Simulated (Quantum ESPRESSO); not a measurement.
# Canted and collinear textures of BaCoS2

Wanted: energies and final angles of several spin textures of BaCoS2

Program: Quantum ESPRESSO 7.5. Level of theory: LDA; plane waves with GBRV 1.5 LDA potentials, no spin-orbit coupling. Results are calculated unless marked as measured.

### 1. Set-up

The structure is orthorhombic, space group Cmme (No. 67). The conventional cell has a = 6.441 Å, b = 6.493 Å, c = 8.941 Å, α = 90.00°, β = 90.00°, γ = 90.00°. Nearest to Ba lie 9 S at 3.12 to 3.54 Å and 1 Co at 3.53 Å. Nearest to Co lie 5 S at 2.29 to 2.43 Å. Nearest to S lie 1 Co at 2.29 Å and 5 Ba at 3.12 to 3.27 Å. Nearest to S lie 4 Co at 2.43 Å and 4 Ba at 3.54 Å. Farther neighbours and most contacts between anions are not listed.

The cell comes from the Crystallography Open Database.

### 2. Start 1: collinear parallel

Contents of pw.in:

```
&CONTROL
  calculation = 'scf'
  prefix = 'pwscf'
  outdir = './tmp'
  pseudo_dir = './pseudo'
  disk_io = 'nowf'
/
&SYSTEM
  ibrav = 0
  celldm(1) = 8
  nat = 8
  ntyp = 3
  ecutwfc = 34
  ecutrho = 238
  nbnd = 102
  occupations = 'smearing'
  smearing = 'fd'
  degauss = 0.00734986
  noncolin = .true.
  starting_magnetization(1) = 0
  starting_magnetization(2) = 0.1765
  angle1(2) = 0
  angle2(2) = 0
  starting_magnetization(3) = 0
/
&ELECTRONS
  conv_thr = 1.6d-08
  electron_maxstep = 150
  mixing_beta = 0.3
/
ATOMIC_SPECIES
Ba    137.3270 ba_lda_v1.uspp.F.UPF
Co     58.9332 co_lda_v1.2.uspp.F.UPF
S      32.0600 s_lda_v1.4.uspp.F.UPF
CELL_PARAMETERS alat
   0.7607683054095   -0.7668272397966    0.0000000000000
   0.7607683054095    0.7668272397966    0.0000000000000
   0.0000000000000    0.0000000000000    2.1119106737286
ATOMIC_POSITIONS crystal
Ba      0.7500000000    0.2500000000    0.1981000000
Ba      0.2500000000    0.7500000000    0.8019000000
Co      0.7500000000    0.2500000000    0.5932000000
Co      0.2500000000    0.7500000000    0.4068000000
S       0.7500000000    0.2500000000    0.8496000000
S       0.2500000000    0.7500000000    0.1504000000
S       0.7500000000    0.7500000000    0.5000000000
S       0.2500000000    0.2500000000    0.5000000000
K_POINTS automatic
3 3 2 0 0 0
```

Command:

```
> OMP_NUM_THREADS=1 mpirun -n 4 pw.x -nk 2 -in pw.in > pw.out
```

Log:

```text
Program PWSCF v.7.5 starts

     Message from routine setup:
     using ibrav=0 with symmetry is DISCOURAGED, use correct ibrav instead

     K-points division:     npool     =       2
     R & G space division:  proc/nbgrp/npool/nimage =       2
     Subspace diagonalization in iterative solution of the eigenvalue problem:

     Parallelization info
     --------------------
     sticks:   dense  smooth     PW     G-vecs:    dense   smooth      PW
     Min         709     400    114                39107    16882    2560
     Max         710     401    115                39110    16885    2561
     Sum        1419     801    229                78217    33767    5121

     Using Slab Decomposition

     bravais-lattice index     =            0
     lattice parameter (alat)  =       8.0000  a.u.
     unit-cell volume          =    1261.6109 (a.u.)^3
     number of atoms/cell      =            8
     number of atomic types    =            3
     number of electrons       =        78.00
     number of Kohn-Sham states=          102
     kinetic-energy cutoff     =      34.0000  Ry
     charge density cutoff     =     238.0000  Ry
     scf convergence threshold =      1.6E-08
     mixing beta               =       0.3000
     number of iterations used =            8  plain     mixing
     Exchange-correlation=  SLA  PZ   NOGX NOGC
                           (   1   1   0   0   0   0   0)
     Noncollinear calculation without spin-orbit

     celldm(1)=   8.000000  celldm(2)=   0.000000  celldm(3)=   0.000000
     celldm(4)=   0.000000  celldm(5)=   0.000000  celldm(6)=   0.000000

     crystal axes: (cart. coord. in units of alat)
               a(1) = (   0.760768  -0.766827   0.000000 )
               a(2) = (   0.760768   0.766827   0.000000 )
               a(3) = (   0.000000   0.000000   2.111911 )

     reciprocal axes: (cart. coord. in units 2 pi/alat)
               b(1) = (  0.657230 -0.652037  0.000000 )
               b(2) = (  0.657230  0.652037 -0.000000 )
               b(3) = ( -0.000000  0.000000  0.473505 )

     PseudoPot. # 1 for Ba read from file:
     ba_lda_v1.uspp.F.UPF
     Pseudo is Ultrasoft + core correction, Zval = 10.0

     PseudoPot. # 2 for Co read from file:
     co_lda_v1.2.uspp.F.UPF
     Pseudo is Ultrasoft + core correction, Zval = 17.0

     PseudoPot. # 3 for S  read from file:
     s_lda_v1.4.uspp.F.UPF
     Pseudo is Ultrasoft + core correction, Zval =  6.0

     atomic species   valence    mass     pseudopotential
     Ba               10.00   137.32700     Ba( 1.00)
     Co               17.00    58.93320     Co( 1.00)
     S                 6.00    32.06000     S ( 1.00)

      8 Sym. Ops., with inversion, found ( 4 have fractional translation)

   Cartesian axes

     site n.     atom                  positions (alat units)
         1        Ba     tau(   1) = (   0.7607683  -0.3834136   0.4183695  )
         2        Ba     tau(   2) = (   0.7607683   0.3834136   1.6935412  )
         3        Co     tau(   3) = (   0.7607683  -0.3834136   1.2527854  )
         4        Co     tau(   4) = (   0.7607683   0.3834136   0.8591253  )
         5        S      tau(   5) = (   0.7607683  -0.3834136   1.7942793  )
         6        S      tau(   6) = (   0.7607683   0.3834136   0.3176314  )
         7        S      tau(   7) = (   1.1411525  -0.0000000   1.0559553  )
         8        S      tau(   8) = (   0.3803842   0.0000000   1.0559553  )

     number of k points=     8  Fermi-Dirac smearing, width (Ry)=  0.0073
                       cart. coord. in units 2pi/alat
        k(    1) = (   0.0000000   0.0000000   0.0000000), wk =   0.0555556
        k(    2) = (   0.0000000   0.0000000  -0.2367524), wk =   0.0555556
        k(    3) = (   0.2190768   0.2173458   0.0000000), wk =   0.2222222
        k(    4) = (   0.2190768   0.2173458  -0.2367524), wk =   0.2222222
        k(    5) = (   0.4381535   0.0000000   0.0000000), wk =   0.1111111
        k(    6) = (   0.4381535   0.0000000  -0.2367524), wk =   0.1111111
        k(    7) = (  -0.0000000  -0.4346916   0.0000000), wk =   0.1111111
        k(    8) = (  -0.0000000  -0.4346916  -0.2367524), wk =   0.1111111

     Dense  grid:    78217 G-vectors     FFT dimensions: (  48,  48,  90)

     Smooth grid:    33767 G-vectors     FFT dimensions: (  36,  36,  64)

     Check: negative core charge=   -0.000006
     Generating pointlists ...
     new r_m :   0.3036 (alat units)  2.4288 (a.u.) for type    1
     new r_m :   0.2234 (alat units)  1.7869 (a.u.) for type    2
     new r_m :   0.2234 (alat units)  1.7869 (a.u.) for type    3

     Initial potential from superposition of free atoms

     starting charge      75.9744, renormalised to      78.0000

     negative rho (up, down):  2.031E-01 0.000E+00

 ==============================================================================
     atom number    1 relative position :    0.7608  -0.3834   0.4184
     charge :     7.540857  (integrated on a sphere of radius 0.304)
     magnetization :          0.000000    0.000000    0.001109
     magnetization/charge:    0.000000    0.000000    0.000147
     polar coord.: r, theta, phi [deg] :     0.001109    0.000000  360.000000

[...]
total energy              =    -832.27218364 Ry
     estimated scf accuracy    <       6.64352947 Ry

     total magnetization       =    -0.00    -0.00     6.12 Bohr mag/cell
     absolute magnetization    =     6.57 Bohr mag/cell

     iteration #  2     ecut=    34.00 Ry     beta= 0.30
     Davidson diagonalization with overlap
     ethr =  8.52E-03,  avg # of iterations =  3.4

     negative rho (up, down):  1.937E-01 0.000E+00

     total energy              =    -833.04977504 Ry
     estimated scf accuracy    <      14.31430819 Ry

     total magnetization       =     0.00     0.00     1.25 Bohr mag/cell
     absolute magnetization    =     1.40 Bohr mag/cell

     [... further iterations left out ...]

     iteration # 15     ecut=    34.00 Ry     beta= 0.30
     Davidson diagonalization with overlap
     ethr =  6.90E-11,  avg # of iterations =  4.0

     negative rho (up, down):  1.831E-01 0.000E+00

     total energy              =    -834.39128894 Ry
     estimated scf accuracy    <       0.00000003 Ry

     total magnetization       =    -0.00     0.00     4.23 Bohr mag/cell
     absolute magnetization    =     4.24 Bohr mag/cell

     iteration # 16     ecut=    34.00 Ry     beta= 0.30
     Davidson diagonalization with overlap
     ethr =  3.25E-11,  avg # of iterations =  2.0

     negative rho (up, down):  1.831E-01 0.000E+00

 ==============================================================================
     atom number    1 relative position :    0.7608  -0.3834   0.4184
     charge :     7.386456  (integrated on a sphere of radius 0.304)
     magnetization :          0.000000   -0.000000    0.006300
     magnetization/charge:    0.000000   -0.000000    0.000853
     polar coord.: r, theta, phi [deg] :     0.006300    0.000000  360.000000

 ==============================================================================

 ==============================================================================
     atom number    2 relative position :    0.7608   0.3834   1.6935
     charge :     7.386456  (integrated on a sphere of radius 0.304)
     magnetization :         -0.000000    0.000000    0.006300
     magnetization/charge:   -0.000000    0.000000    0.000853
     polar coord.: r, theta, phi [deg] :     0.006300    0.000000  360.000000

 ==============================================================================

 ==============================================================================
     atom number    3 relative position :    0.7608  -0.3834   1.2528
     charge :    15.062210  (integrated on a sphere of radius 0.223)
     magnetization :          0.000000   -0.000000    1.680687
     magnetization/charge:    0.000000   -0.000000    0.111583
     polar coord.: r, theta, phi [deg] :     1.680687    0.000000  360.000000

 ==============================================================================

 ==============================================================================
     atom number    4 relative position :    0.7608   0.3834   0.8591
     charge :    15.062210  (integrated on a sphere of radius 0.223)
     magnetization :         -0.000000    0.000000    1.680687
     magnetization/charge:   -0.000000    0.000000    0.111583
     polar coord.: r, theta, phi [deg] :     1.680687    0.000000  360.000000

 ==============================================================================

 ==============================================================================
     atom number    5 relative position :    0.7608  -0.3834   1.7943
     charge :     3.758327  (integrated on a sphere of radius 0.223)
     magnetization :         -0.000000    0.000000    0.101249
     magnetization/charge:   -0.000000    0.000000    0.026940
     polar coord.: r, theta, phi [deg] :     0.101249    0.000000  360.000000

 ==============================================================================

 ==============================================================================
     atom number    6 relative position :    0.7608   0.3834   0.3176
     charge :     3.758327  (integrated on a sphere of radius 0.223)
     magnetization :          0.000000   -0.000000    0.101249
     magnetization/charge:    0.000000   -0.000000    0.026940
     polar coord.: r, theta, phi [deg] :     0.101249    0.000000  360.000000

 ==============================================================================

 ==============================================================================
     atom number    7 relative position :    1.1412  -0.0000   1.0560
     charge :     3.721406  (integrated on a sphere of radius 0.223)
     magnetization :         -0.000000   -0.000000    0.107378
     magnetization/charge:   -0.000000   -0.000000    0.028854
     polar coord.: r, theta, phi [deg] :     0.107378    0.000000  360.000000

 ==============================================================================

 ==============================================================================
     atom number    8 relative position :    0.3804   0.0000   1.0560
     charge :     3.721406  (integrated on a sphere of radius 0.223)
     magnetization :          0.000000    0.000000    0.107378
     magnetization/charge:    0.000000    0.000000    0.028854
     polar coord.: r, theta, phi [deg] :     0.107378    0.000000  360.000000

 ==============================================================================

     End of self-consistent calculation

     [... lines left out ...]
     the Fermi energy is     8.3144 ev

!    total energy              =    -834.39128895 Ry
     estimated scf accuracy    <          1.8E-09 Ry
     smearing contrib. (-TS)   =      -0.01643822 Ry
     internal energy E=F+TS    =    -834.37485073 Ry

     The total energy is F=E-TS. E is the sum of the following terms:
     one-electron contribution =    -692.56681340 Ry
     hartree contribution      =     377.33991509 Ry
     xc contribution           =    -153.55744798 Ry
     ewald contribution        =    -365.59050443 Ry

     total magnetization       =    -0.00    -0.00     4.23 Bohr mag/cell
     absolute magnetization    =     4.24 Bohr mag/cell

     convergence has been achieved in  16 iterations

=------------------------------------------------------------------------------=
   JOB DONE.
=------------------------------------------------------------------------------=
```

Run time: 90 s. Hardware: 4 MPI ranks of Intel Xeon Platinum 8223CL at 3.00GHz (Skylake/Cascade Lake), shared host; peak memory 1 GiB; 6 min of CPU time.

Spin moment in the atom's sphere by atom:

```tsv
atom	x (μB)	y (μB)	z (μB)	size
Ba1	0.00	0.00	0.01	0.01
Ba2	0.00	0.00	0.01	0.01
Co3	0.00	0.00	1.68	1.68
Co4	0.00	0.00	1.68	1.68
S5	0.00	0.00	0.10	0.10
S6	0.00	0.00	0.10	0.10
S7	0.00	0.00	0.11	0.11
S8	0.00	0.00	0.11	0.11
```

Read from the output:

| Quantity | Value |
| --- | --- |
| smearing term TS | 0.2237 eV |
| magnetization | 0, 0, 4.225 μB |
| absolute magnetization | 4.244 μB |
| final state | ferromagnetic |

### 3. Start 2: random 1

Changes to pw.in since step 2:

```diff
@@ -11,3 +11,3 @@
   nat = 8
-  ntyp = 3
+  ntyp = 4
   ecutwfc = 34
@@ -20,6 +20,10 @@
   starting_magnetization(1) = 0
-  starting_magnetization(2) = 0.1765
-  angle1(2) = 0
-  angle2(2) = 0
-  starting_magnetization(3) = 0
+  starting_magnetization(2) = 0.1764
+  angle1(2) = 68.589
+  angle2(2) = 38.15
+  starting_magnetization(3) = 0.1766
+  angle1(3) = 84.436
+  angle2(3) = 101.998
+  starting_magnetization(4) = 0
+  nosym = .true.
 /
@@ -32,3 +36,4 @@
 Ba    137.3270 ba_lda_v1.uspp.F.UPF
-Co     58.9332 co_lda_v1.2.uspp.F.UPF
+Co1    58.9332 co_lda_v1.2.uspp.F.UPF
+Co2    58.9332 co_lda_v1.2.uspp.F.UPF
 S      32.0600 s_lda_v1.4.uspp.F.UPF
@@ -41,4 +46,4 @@
 Ba      0.2500000000    0.7500000000    0.8019000000
-Co      0.7500000000    0.2500000000    0.5932000000
-Co      0.2500000000    0.7500000000    0.4068000000
+Co1     0.7500000000    0.2500000000    0.5932000000
+Co2     0.2500000000    0.7500000000    0.4068000000
 S       0.7500000000    0.2500000000    0.8496000000
```

Log:

```text
     [... lines left out ...]
Program PWSCF v.7.5 starts
     [... lines left out ...]
     number of atoms/cell      =            8
     [... lines left out ...]
     number of electrons       =        78.00
     number of Kohn-Sham states=          102
     kinetic-energy cutoff     =      34.0000  Ry
     charge density cutoff     =     238.0000  Ry
     scf convergence threshold =      1.6E-08
     [... lines left out ...]
     Noncollinear calculation without spin-orbit
     [... lines left out ...]
     No symmetry found
     [... lines left out ...]
     number of k points=    18  Fermi-Dirac smearing, width (Ry)=  0.0073
     [... lines left out ...]
     iteration # 39     ecut=    34.00 Ry     beta= 0.30
     [... lines left out ...]
     atom number    1 relative position :    0.7608  -0.3834   0.4184
     [... lines left out ...]
     magnetization :          0.006431   -0.002680    0.001844
     [... lines left out ...]
     atom number    2 relative position :    0.7608   0.3834   1.6935
[...]
magnetization :         -0.006419    0.002712   -0.001834
[...]
atom number    3 relative position :    0.7608  -0.3834   1.2528
[...]
magnetization :          1.264817   -0.524203    0.363238
[...]
atom number    4 relative position :    0.7608   0.3834   0.8591
[...]
magnetization :         -1.261032    0.535721   -0.359793
     [... lines left out ...]
     atom number    5 relative position :    0.7608  -0.3834   1.7943
     [... lines left out ...]
     magnetization :          0.060176   -0.024868    0.017295
     [... lines left out ...]
     atom number    6 relative position :    0.7608   0.3834   0.3176
     [... lines left out ...]
     magnetization :         -0.059954    0.025543   -0.017093
     [... lines left out ...]
     atom number    7 relative position :    1.1412  -0.0000   1.0560
     [... lines left out ...]
     magnetization :          0.000098    0.000296    0.000089
     [... lines left out ...]
     atom number    8 relative position :    0.3804   0.0000   1.0560
     [... lines left out ...]
     magnetization :          0.000098    0.000296    0.000089
     [... lines left out ...]
     the Fermi energy is     8.3893 ev
!    total energy              =    -834.39409917 Ry
     estimated scf accuracy    <          7.1E-09 Ry
     smearing contrib. (-TS)   =      -0.01379339 Ry
     [... lines left out ...]
     total magnetization       =     0.00     0.01     0.00 Bohr mag/cell
     absolute magnetization    =     3.36 Bohr mag/cell
     convergence has been achieved in  39 iterations
```

Elapsed: 7.7 min, on 4 MPI ranks; peak memory 1.1 GiB; 31 min of CPU time.

Spin moment in the atom's sphere by atom:

```tsv
atom	x (μB)	y (μB)	z (μB)	size
Ba1	0.01	0.00	0.00	0.01
Ba2	-0.01	0.00	0.00	0.01
Co3	1.26	-0.52	0.36	1.42
Co4	-1.26	0.54	-0.36	1.42
S5	0.06	-0.02	0.02	0.07
S6	-0.06	0.03	-0.02	0.07
S7	0.00	0.00	0.00	0.00
S8	0.00	0.00	0.00	0.00
```

Numbers from this step:

```yaml
smearing_term_ts: 0.1877 eV
magnetization: 0.005, 0.014, 0.004 μB
absolute_magnetization: 3.361 μB
final_state: antiferromagnetic
```

Valence density in the ac plane of the conventional cell at fractional y = 0.250, with atoms of Ba and Co and S within 0.2 Å of it. It is the smooth field of the valence electrons, not physical close to the nuclei.

Ten steps, logarithmic in the rise over the least value, from '0' (-1 e/Å³) to '9' (39 e/Å³), each cell a mean:
```
333322233333222333
333332333333323333
333333334443333333
433333343344333343
333333342034333333
333333343344333333
333333334443333333
433322333333323334
863332233333223347
974333223332333359
863333333333333347
433333333333333334
333333335643333333
333333358973333333
332233358973332223
333223335643332333
333323333333323333
443333333333333344
134333333433333343
134333333333333342
443333343333333344
333333333333333333
333223333333322333
333222333333222233
```
Columns run along a (6.4 Å), rows up along c (8.9 Å), edges of the conventional cell, whose origin can differ from the input's. Atoms in or near the plane, at fractional coordinates: Ba at (0.00, 0.20), Ba at (0.50, 0.80), Co at (0.00, 0.59), Co at (0.50, 0.41), S at (0.00, 0.85), S at (0.50, 0.15).

[end of part 1 of 2]

[Logs and program files are shortened in this print: banners, set-up blocks, solver, clock and traceback lines can be left out without a mark of their own.]

[Logs are printed without paths, hosts, clocks, repeated set-up lines and the standing remarks that a program may print on its own settings, such as how far it seeks lower states.]

[Hosts, paths, dates, database ids (printed as entryN), source tags and the programs' standing remarks are cut or masked in the printed files.]

[Where a cell is said to come from a database of computed structures, the database is the Materials Project.]
